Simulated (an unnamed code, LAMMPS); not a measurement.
## Liquid dimethyl carbonate at 300 K (108 atoms): cheaper and dearer calculations compared

Aim: see how far forces, energy, pressure and gap of liquid dimethyl carbonate at 300 K (108 atoms) move when the settings change, and what each change costs. A setting counts as converged where the r.m.s. difference of forces stays under 1 % of the r.m.s. force.

Method: Kohn-Sham DFT, PBE+D4, PAW (set soft_2), plane waves, in the unnamed code.

## Step 1: The starting structure

The cell holds 108 atoms: 27 C, 27 O and 54 H. Its edges and angles: a = 10.785 Å, b = 10.785 Å, c = 10.785 Å, α = 90.0°, β = 90.0°, γ = 90.0°. 9 dimethyl carbonate placed at random, at 1.07 g/cm³; overlaps pushed apart, then 10 ps at 400 K with MMFF94 bonds, angles, torsions, charges and radii (Halgren, J. Comput. Chem. 17, 490 (1996)) in harmonic and 12-6 forms. Snapshot after 20 ps at 300 K and fixed volume. The starting density is a measured one.

What the set-up can't give: The network of contacts between molecules at the start is that of the classical potential that made the cell, and needn't be the one that DFT or experiment would give. Sampling is at Γ alone, for a cell whose shortest periodic width is 11 Å.

## Step 2: Making the structure

A classical potential supplies the starting structure, since it reaches far longer times than DFT.

This step: classical MD, MMFF94 bonds, angles, torsions, charges and radii (Halgren, J. Comput. Chem. 17, 490 (1996)) in harmonic and 12-6 forms (LAMMPS 22 Jul 2025 - Update 4).

in.lmp

```
# liquid dimethyl carbonate
units real
atom_style full
boundary p p p
bond_style harmonic
angle_style harmonic
dihedral_style opls
improper_style harmonic
special_bonds lj 0 0 0.5 coul 0 0 0.75
read_data data.lmp
neigh_modify delay 0 every 1 check yes one 4000
comm_modify cutoff 12.0
timestep 0.5
thermo_style custom step time temp pe press density
thermo_modify norm yes
# push overlapping molecules apart
pair_style soft 2.6
pair_coeff * * 0.0
variable a equal ramp(1,60)
fix ad all adapt 1 pair soft a * * v_a
velocity all create 400 84824 mom yes dist gaussian
fix lim all nve/limit 0.03
fix lan all langevin 400 400 50 84825 zero yes
thermo 1000
run 3000 post no
unfix ad
pair_style lj/cut/coul/long 9.0
pair_modify mix arithmetic tail yes
pair_coeff 1 1 0.0678 3.3680   # C
pair_coeff 2 2 0.0763 3.0430   # O
pair_coeff 3 3 0.0678 3.4070   # C
pair_coeff 4 4 0.0763 2.9870   # O
pair_coeff 5 5 0.0216 2.5400   # H
kspace_style pppm 1.0e-4
# [... 17 lines left out ...]
compute msd all msd com yes
thermo 5000
fix md all nvt temp 300 300 100
run 20000 post no
print "== T300: mean square displacement over the hold $(c_msd[4]:%.2f) A^2"
unfix md
uncompute msd
write_dump all custom T300.dump id type xs ys zs modify sort id
```

The run is started by

```console
> lmp -in in.lmp -log none -nocite
```

Numbers of over 12 decimals in the logs are rounded to 6 here.

Log:

```text
LAMMPS (22 Jul 2025 - Update 4)
Reading data file ...
  orthogonal box = (0 0 0) to (10.78542 10.78542 10.78542)
  108 atoms
  orthogonal box = (0 0 0) to (10.78542 10.78542 10.78542)
  99 bonds
  153 angles
  90 dihedrals
  9 impropers
   Step          Time           Temp          PotEng         Press         Density
         0   0              400            0.40640973     2534.1521      1.0729985
      1000   500            391.54379      1.3434068      11435.836      1.0729985
      2000   1000           374.12524      1.2485276      11490.598      1.0729985
      3000   1500           526.13195      1.1909709      22032.814      1.0729985
[... 29 lines left out ...]
10000 steps with 108 atoms
   Step          Time           Temp          PotEng         Press         Density
[... 4 lines left out ...]
5000 steps with 108 atoms
   Step          Time           Temp          PotEng         Press         Density
[... 2 lines left out ...]
     25000   24000          293.65901     -2.8428059      11120.325      1.0729985
     30000   29000          358.05856     -2.91864       -11517.098      1.0729985
     35000   34000          321.47581     -2.9583623      2101.703       1.0729985
     37000   36000          308.39299     -2.8111942     -80.111804      1.0729985
20000 steps with 108 atoms
== T300: mean square displacement over the hold 25.47 A^2
```

The input also reads data.lmp (atoms, bonds and types; not printed here).

## Step 3: Plane-wave single point

This run is the reference for what follows, at a cutoff of 420 eV.

input.yaml

```yaml
crystal:
  lattice:
    - [10.78542, 0.0, 0.0]
    - [0.0, 10.78542, 0.0]
    - [0.0, 0.0, 10.78542]
  atoms:
    - { symbol: C, position: [0.86534, 0.1232, 0.71222] }
    - { symbol: O, position: [0.80217, 0.13494, 0.83102] }
    - { symbol: C, position: [0.7561, 0.02363, 0.86591] }
    - { symbol: O, position: [0.77639, 0.92646, 0.81591] }
    - { symbol: O, position: [0.69196, 0.04489, 0.97008] }
    - { symbol: C, position: [0.65372, 0.93719, 0.03303] }
    - { symbol: H, position: [0.92734, 0.20807, 0.71963] }
    - { symbol: H, position: [0.79923, 0.12247, 0.63361] }
    - { symbol: H, position: [0.92628, 0.04057, 0.70929] }
    - { symbol: H, position: [0.73356, 0.88122, 0.04803] }
    - { symbol: H, position: [0.60605, 0.94344, 0.12267] }
    - { symbol: H, position: [0.5877, 0.89067, 0.97945] }
    - { symbol: C, position: [0.34563, 0.20015, 0.18643] }
    - { symbol: O, position: [0.25984, 0.18747, 0.0824] }
    - { symbol: C, position: [0.18776, 0.08575, 0.09874] }
    - { symbol: O, position: [0.2014, 0.02162, 0.19015] }
    - { symbol: O, position: [0.10369, 0.07016, 0.00352] }
    - { symbol: C, position: [0.05789, 0.94965, 0.01492] }
    - { symbol: H, position: [0.40207, 0.28264, 0.17055] }
    - { symbol: H, position: [0.4184, 0.1286, 0.18731] }
    - { symbol: H, position: [0.29747, 0.20588, 0.27099] }
    - { symbol: H, position: [0.99597, 0.93317, 0.93043] }
    - { symbol: H, position: [0.13649, 0.88825, 0.01412] }
    - { symbol: H, position: [0.00951, 0.94728, 0.09756] }
    - { symbol: C, position: [0.95487, 0.63772, 0.04358] }
    - { symbol: O, position: [0.91768, 0.71784, 0.13715] }
    - { symbol: C, position: [0.96015, 0.66768, 0.25258] }
    - { symbol: O, position: [0.01558, 0.5659, 0.26346] }
    - { symbol: O, position: [0.9335, 0.74695, 0.34399] }
    - { symbol: C, position: [0.95407, 0.69678, 0.45867] }
    - { symbol: H, position: [0.93048, 0.53944, 0.06241] }
    - { symbol: H, position: [0.05347, 0.65389, 0.02479] }
    - { symbol: H, position: [0.89958, 0.66712, 0.96061] }
    - { symbol: H, position: [0.91742, 0.59754, 0.46756] }
    - { symbol: H, position: [0.0512, 0.68451, 0.47035] }
    - { symbol: H, position: [0.91033, 0.75634, 0.52752] }
    - { symbol: C, position: [0.66145, 0.40521, 0.42466] }
    - { symbol: O, position: [0.56126, 0.43707, 0.33659] }
    - { symbol: C, position: [0.58762, 0.546, 0.28024] }
    - { symbol: O, position: [0.67315, 0.61644, 0.30914] }
    - { symbol: O, position: [0.5085, 0.55172, 0.18408] }
    - { symbol: C, position: [0.55708, 0.63974, 0.09108] }
    - { symbol: H, position: [0.74801, 0.41648, 0.37185] }
    - { symbol: H, position: [0.65856, 0.31222, 0.45336] }
    - { symbol: H, position: [0.64506, 0.46689, 0.50064] }
    - { symbol: H, position: [0.5443, 0.59921, 0.00511] }
    - { symbol: H, position: [0.51027, 0.72838, 0.10052] }
    - { symbol: H, position: [0.65527, 0.65654, 0.09425] }
    - { symbol: C, position: [0.43793, 0.10654, 0.70004] }
    - { symbol: O, position: [0.41767, 0.19073, 0.60191] }
    - { symbol: C, position: [0.30159, 0.19607, 0.57424] }
    - { symbol: O, position: [0.22401, 0.11805, 0.60157] }
    - { symbol: O, position: [0.2775, 0.30163, 0.51097] }
    - { symbol: C, position: [0.14942, 0.3227, 0.48839] }
    - { symbol: H, position: [0.5382, 0.09249, 0.72794] }
    - { symbol: H, position: [0.41236, 0.01666, 0.66886] }
    - { symbol: H, position: [0.37811, 0.13035, 0.78048] }
    - { symbol: H, position: [0.07794, 0.27439, 0.54546] }
    - { symbol: H, position: [0.13203, 0.42572, 0.49522] }
    - { symbol: H, position: [0.12938, 0.29676, 0.3961] }
    - { symbol: C, position: [0.31316, 0.79324, 0.32239] }
    - { symbol: O, position: [0.33523, 0.69526, 0.41543] }
    - { symbol: C, position: [0.42858, 0.73071, 0.49878] }
    - { symbol: O, position: [0.49315, 0.82653, 0.49655] }
    - { symbol: O, position: [0.44869, 0.6375, 0.58716] }
    - { symbol: C, position: [0.54765, 0.65662, 0.66944] }
    - { symbol: H, position: [0.39844, 0.82332, 0.27504] }
    - { symbol: H, position: [0.26532, 0.87163, 0.37041] }
    - { symbol: H, position: [0.24637, 0.76984, 0.25542] }
    - { symbol: H, position: [0.52892, 0.59223, 0.74048] }
    - { symbol: H, position: [0.63003, 0.61923, 0.61469] }
    - { symbol: H, position: [0.5494, 0.7516, 0.70544] }
    - { symbol: C, position: [0.74909, 0.98702, 0.44944] }
    - { symbol: O, position: [0.85152, 0.05052, 0.39155] }
    - { symbol: C, position: [0.81352, 0.13456, 0.30801] }
    - { symbol: O, position: [0.71207, 0.13554, 0.25504] }
    - { symbol: O, position: [0.90321, 0.20825, 0.28046] }
    - { symbol: C, position: [0.88957, 0.2687, 0.16225] }
    [... 24 atom lines left out ...]
    - { symbol: H, position: [0.87786, 0.55174, 0.65974] }
    - { symbol: H, position: [0.93098, 0.45874, 0.78972] }
    - { symbol: H, position: [0.82656, 0.58762, 0.8087] }
    - { symbol: H, position: [0.50222, 0.20023, 0.95364] }
    - { symbol: H, position: [0.63173, 0.26677, 0.0265] }
    - { symbol: H, position: [0.48086, 0.3569, 0.99859] }
kpoints:
  mp_grid: { grid: [1, 1, 1] }
hamiltonian:
  xc: pbe
  dispersion: d4
scf:
  occupations: { method: gaussian, width: 0.025 }
output:
  forces: true
  stress: true
  populations: intrinsic
  dos:
    method: { smearing: { sigma: 0.1 } }
    de: 0.1
    projected: { site_lists: { C: [C], H: [H], O: [O] } }
  eigenvalues: true
  write_density: true
  write_potential: true
  volumetric_format: npy
```

The run is started by

```console
> dft run input.yaml --threads 4 --pin off --max-ram 8192MiB --backend cpu --events-out ev --progress --plain --runs-dir out
```

Log:

```text
Engine: dft, x86_64-unknown-linux-gnu
Pseudopotentials: kind: paw
Pseudopotential: C, paw, valence charge 4, recommended cutoff 420 eV (normal), C.paw
Pseudopotential: O, paw, valence charge 6, recommended cutoff 420 eV (normal), O.paw
Pseudopotential: H, paw, valence charge 1, recommended cutoff 420 eV (normal), H.paw
Functional definition: PBE
  parameter kappa = 0.804
  parameter beta = 0.066725
  exchange = pbe_x(kappa = kappa, mu = beta*pi^2/3)
  correlation = pbe_c(beta = beta)
Crystal: 108 atoms, lattice volume = 1254.617 Å³
Basis set: ecut = 420 eV, 24405 PW (Γ), exchange–correlation on 150×150×150 points (8 copies of the dense FFT grid, shifted against one another)
Bands: 270, of which v1, the nominal top of the filled ones, is band 162 counted from 1 (161 counted from 0)
Symmetry: 1 space group operations
Space group: P1 (ITA 1), of the structure as read, at distance tolerance 1.1e-4 Å
k-points: 1
Non-local potential: C, projectors of the file, l = 0: 2, l = 1: 2, l = 2: 1
Non-local potential: O, projectors of the file, l = 0: 2, l = 1: 2, l = 2: 1
Non-local potential: H, projectors of the file, l = 0: 2, l = 1: 1
PAW form: soft (Blöchl's): semilocal exchange-correlation on the pseudo side does not see the compensation charge
PAW one-centre angular grid: C, 110 points (default); XC on 64 Gauss nodes
PAW one-centre angular grid: O, 110 points (default); XC on 64 Gauss nodes
PAW one-centre angular grid: H, 110 points (default); XC on 64 Gauss nodes
Initial density: superposition of atomic densities (neutral atoms: chi_scale 0, normalization atom), corrected by the library's trained network
Initial wavefunctions: pseudopotential atomic-orbital guess
Functional: x = pbe(κ = 0.804, μ = 0.219515), c = pbe(β = 0.066725)
SCF iter   1: F=—  HF=-22945.698584 eV  |F-HF|=—  |Δ(HF+E_count)|=         —  Δρ=4.35e-3  dr2=1.95e-1  ethr=1.77e-3  ⟨swp⟩=6.0  Hψ=1219  notcnv=0  defer=14
preconditioner: auto → Resta (q_TF=auto, 2.177 Å⁻¹)  ε∞=2.3  [insulator: Δε(μ)=5.311 eV  Ē_g=16.070 eV  σ=0.025 eV  W_gap=1.00  n_scr=202 (ndim 8)  ℏωp=18.5 eV  f_vac=0.297  D(μ)=0.00/eV (n_scr^D=0)  ε∞_Penn≈2.3]
SCF iter   2: F=—  HF=-22945.684590 eV  |F-HF|=—  |Δ(HF+E_count)|=   1.40e-2  Δρ=2.17e-3  dr2=4.57e-2  ethr=6.03e-5  ⟨swp⟩=2.0  Hψ=407  notcnv=0  defer=99
SCF iter   3: F=—  HF=-22945.696546 eV  |F-HF|=—  |Δ(HF+E_count)|=   1.20e-2  Δρ=1.33e-3  dr2=2.16e-2  ethr=1.41e-5  ⟨swp⟩=3.0  Hψ=341  notcnv=0  defer=99
SCF iter   4: F=—  HF=-22945.694202 eV  |F-HF|=—  |Δ(HF+E_count)|=   2.34e-3  Δρ=3.12e-4  dr2=1.54e-3  ethr=6.67e-6  ⟨swp⟩=2.0  Hψ=323  notcnv=0  defer=99
SCF iter   5: F=—  HF=-22945.694269 eV  |F-HF|=—  |Δ(HF+E_count)|=   6.66e-5  Δρ=1.62e-4  dr2=3.62e-4  ethr=4.75e-7  ⟨swp⟩=2.0  Hψ=334  notcnv=0  defer=99
SCF iter   6: F=—  HF=-22945.694214 eV  |F-HF|=—  |Δ(HF+E_count)|=   5.53e-5  Δρ=7.07e-5  dr2=5.77e-5  ethr=1.12e-7  ⟨swp⟩=2.0  Hψ=332  notcnv=0  defer=99
SCF iter   7: F=—  HF=-22945.692546 eV  |F-HF|=—  |Δ(HF+E_count)|=   1.67e-3  Δρ=2.30e-5  dr2=6.16e-6  ethr=1.78e-8  ⟨swp⟩=2.0  Hψ=424  notcnv=0  defer=99
SCF iter   8: F=—  HF=-22945.692546 eV  |F-HF|=—  |Δ(HF+E_count)|=   1.90e-7  Δρ=1.30e-5  dr2=1.90e-6  ethr=1.90e-9  ⟨swp⟩=2.0  Hψ=333  notcnv=0  defer=99
SCF iter   9: F=—  HF=-22945.692546 eV  |F-HF|=—  |Δ(HF+E_count)|=   2.55e-7  Δρ=3.07e-6  dr2=1.18e-7  ethr=5.86e-10  ⟨swp⟩=2.0  Hψ=325  notcnv=0  defer=99
SCF iter  10: F=-22945.692546 eV  HF=-22945.692546 eV  |F-HF|=9.68e-9  |Δ(HF+E_count)|=   6.80e-9  Δρ=1.52e-6  dr2=2.65e-8  ethr=3.09e-11  ⟨swp⟩=17.0  Hψ=2233  notcnv=0
SCF 1 converged in 10 iterations: F = -22945.692546 eV  dr2 = 2.65e-8
  greatest PAW one-centre occupation: 0.879 electrons in one spin orbital (limit 2), on the O atom at site 99 (counted from 0), in its partial waves of l = 0
WARN: The input density's exchange-correlation potential varies sharply where the density is thin. Do not read a vacuum level from v_tot or v_xc, or from such a field of the output density. On a cell that repeats whose density bears no net charge and no dipole along the vacuum's axis use v_es (v_loc + v_h of the components); [...]
SCF converged after 10 iterations
Free energy (F): -22945.692546 eV
Harris-Foulkes:  -22945.692546 eV  (|F-HF|=9.68e-9)
Internal energy: -22945.692546 eV  (E = F + TS)
E sigma→0 (E₀):  -22945.692546 eV
Fermi energy:    0.861258 eV
--- Per-component energies (eV) ---
  E_band       = -2986.048212
  E_kinetic    = 7927.043237
  E_local      = -28340.633926  (includes V_loc(G=0)·N_el)
  E_nonlocal   = 2124.962893
  E_hartree    = 10616.142343
  E_xc         = -3748.053478
  E_vxc        = -4736.814691  (∫ρ·V_xc dr)
  E_paw        = -6986.296267  (= ΣΔE_a)
  E_vpaw       = -1192.882280  (= ΣTr[D̂ρ^β])
  E_aug_tail   = -0.008458  (compensation charges beyond the density's cutoff)
  E_ewald      = -4534.349136
  E_disp       = -4.499753  (pairwise vdW)
  E_smearing   = -0.000000  (= −TS)
  E_closure    = 0.000000  (closes the sum)
  Σ components = -22945.692546   (vs F -22945.692546, Δ=0.00e0)
--- Forces (eV/Å), atoms counted from 1 ---
  atom   1  C      1.34285663     1.48858061     0.52867460
  atom   2  O     -0.16808091    -0.86540210    -0.76642041
  atom   3  C      0.17482524     1.34171119     0.90177867
  atom   4  O     -0.15284581    -1.26403989    -0.44577481
  atom   5  O     -0.28341413     0.89034802     0.52402079
  atom   6  C     -0.01767242    -0.56179068     0.85068575
  atom   7  H     -0.69823036    -0.86797956    -0.86115708
  atom   8  H      0.35068617     0.24247741     0.45685140
  atom   9  H     -0.40534344     0.30595254     0.05220664
  atom  10  H      0.77984486    -0.94338677     0.17489228
  atom  11  H      0.39504853     1.41749158     0.09111392
  atom  12  H     -1.04345340    -1.19708548    -1.42869218
  atom  13  C      1.49286746     0.36705271    -1.52714654
  atom  14  O     -0.15456211    -0.14729853    -0.20252656
[...]
atom 107  H     -0.68495780     0.48521187    -0.10660877
  atom 108  H      1.27184723    -0.79536161    -0.05658944
  max |Σ_I F_I| component: 9.56e-5 eV/Å
--- Stress (GPa, compression-positive) ---
       -0.080689       0.705318       0.093406
        0.705319       0.815861       0.292653
        0.093405       0.292652       1.005446
  P = ⅓ Tr σ = 0.5802 GPa (5.802 kbar)
--- Band table (eV) ---
  k-point 0: bands = ["-24.3927", "-24.3836", "-24.2794", "-24.0987", [... 254 levels ...], "10.1209", "10.1403", "10.2279", "10.2890", "10.3290", "10.3964", "10.4242", "10.4468", "10.5701", "10.5850", "10.6190", "10.6960"]
--- intrinsic populations: 108 sites ---
  site symbol       q [e]
     0      C      4.2781
     1      O      6.3366
     2      C      3.3519
[...]
107      H      0.8471
  spilling = -0.000000 (of n_electrons = 324.000000)
```

Run time: 9 s. Hardware: 4 threads of Intel Xeon Platinum 8488C (Sapphire Rapids), shared host; peak memory 1.4 GiB; 33 s of CPU time.

The column dr2 measures how far the density is from self-consistency, as an energy; F and HF (Harris–Foulkes) agree once it is small.

The program notes that the exchange-correlation potential is rough where the density is thin.

The run gave:

- free energy: -22945.6925 eV
- free energy per atom: -212.4601 eV/atom
- SCF cycles: 10
- pressure: 0.5802 GPa
- r.m.s. force component: 0.9843 eV/Å
- longest force: 3.848 eV/Å
- Fermi energy: 0.8613 eV
- gap (highest filled to lowest empty level): 5.329 eV

The r.m.s. force component of 0.98 eV/Å and the pressure of 0.58 GPa set the scale for the differences below.

## Step 4: Support functions high

With localised support functions most steps grow linearly with size, though the diagonalisation grows faster unless the density matrix is cut; this run measures error and cost at this size.

This step: Kohn-Sham DFT, PBE+D4, PAW (set soft_2), localised support functions (high) (unnamed code).

input.yaml, the sections that differ from step 3:

```yaml
scf:
  occupations: { method: gaussian, width: 0.025 }
  eigensolver: { kind: { support_functions: { accuracy: high } } }
  max_iter: 150
output:
  forces: true
  stress: true
  populations: true
  dos:
    method: { smearing: { sigma: 0.15 } }
    de: 0.1
    projected: { site_lists: { C: [C], H: [H], O: [O] } }
  eigenvalues: true
# crystal, kpoints, hamiltonian: as in step 3
```

Log:

```text
Warning: scf.eigensolver.kind.support_functions: disabling space-group detection — the functions' gradient is summed over unrotated k-points, so no spatial operation reduces the k-mesh or symmetrises the density; time reversal is kept, so that k and −k are solved as one point where they differ and the mesh holds both, and exact exchange and, on two spinor components, a DFT+U term hold to it where the run has them: [...]
Warning: basis.ecutwfc = 631 eV, auto-derived: no grid that the accuracy of the support functions lays serves the files at the lower one that their records recommend; a deck with other species or settings can derive another value
settings of this run that can trade accuracy for cost: scf.eigensolver.kind.support_functions [...]
Engine: dft, x86_64-unknown-linux-gnu
Pseudopotentials: kind: paw
Pseudopotential: C, paw, valence charge 4, recommended cutoff 420 eV (normal), C.paw
Pseudopotential: O, paw, valence charge 6, recommended cutoff 420 eV (normal), O.paw
Pseudopotential: H, paw, valence charge 1, recommended cutoff 420 eV (normal), H.paw
[... 5 lines on functional and potentials left out ...]
Error: memory limit exceeded: the `scf loop` phase needs 8.75 GiB against the run's memory maximum of 8.00 GiB; largest carriers: support functions 6.05 GiB, kept support functions 0.97 GiB, density mixer 0.54 GiB, unmodelled-tail allowance 0.36 GiB, ion tables 0.31 GiB; [...]
with nothing else changed it takes a maximum of at least 8.75 GiB, with nothing to spare, and 9.63 GiB leaves up to a tenth: --max-ram 9.63GiB where that set the maximum, else more of the term that did, and with no share typed, where 9.63 GiB is over 0.88 of the host's memory or its container's limit, [...]
```

Elapsed: 4.5 s, on 4 threads; peak memory 0.56 GiB.

The run ended with an error.

The program's message: “Error: memory limit exceeded: the `scf loop` phase needs 8.75 GiB against the run's memory maximum of 8.00 GiB; largest carriers: support functions 6.05 GiB, kept support functions 0.97 GiB, density m …”

The refusal is over memory: the job needs 8.75 GiB where 8.00 GiB were allowed.

[end of part 1 of 3]

[Logs are printed without paths, hosts, clocks, repeated set-up lines and the standing remarks that a program may print on its own settings, such as how far it seeks lower states.]

[Hosts, paths, dates, database ids (printed as entryN), source tags and the programs' standing remarks are cut or masked in the printed files.]

[The MMFF94 radii named for the starting cell were scaled by 0.96; in molecules described by MMFF94, hydrogen bound to N, O or S took a small fixed 12-6 site in their place.]
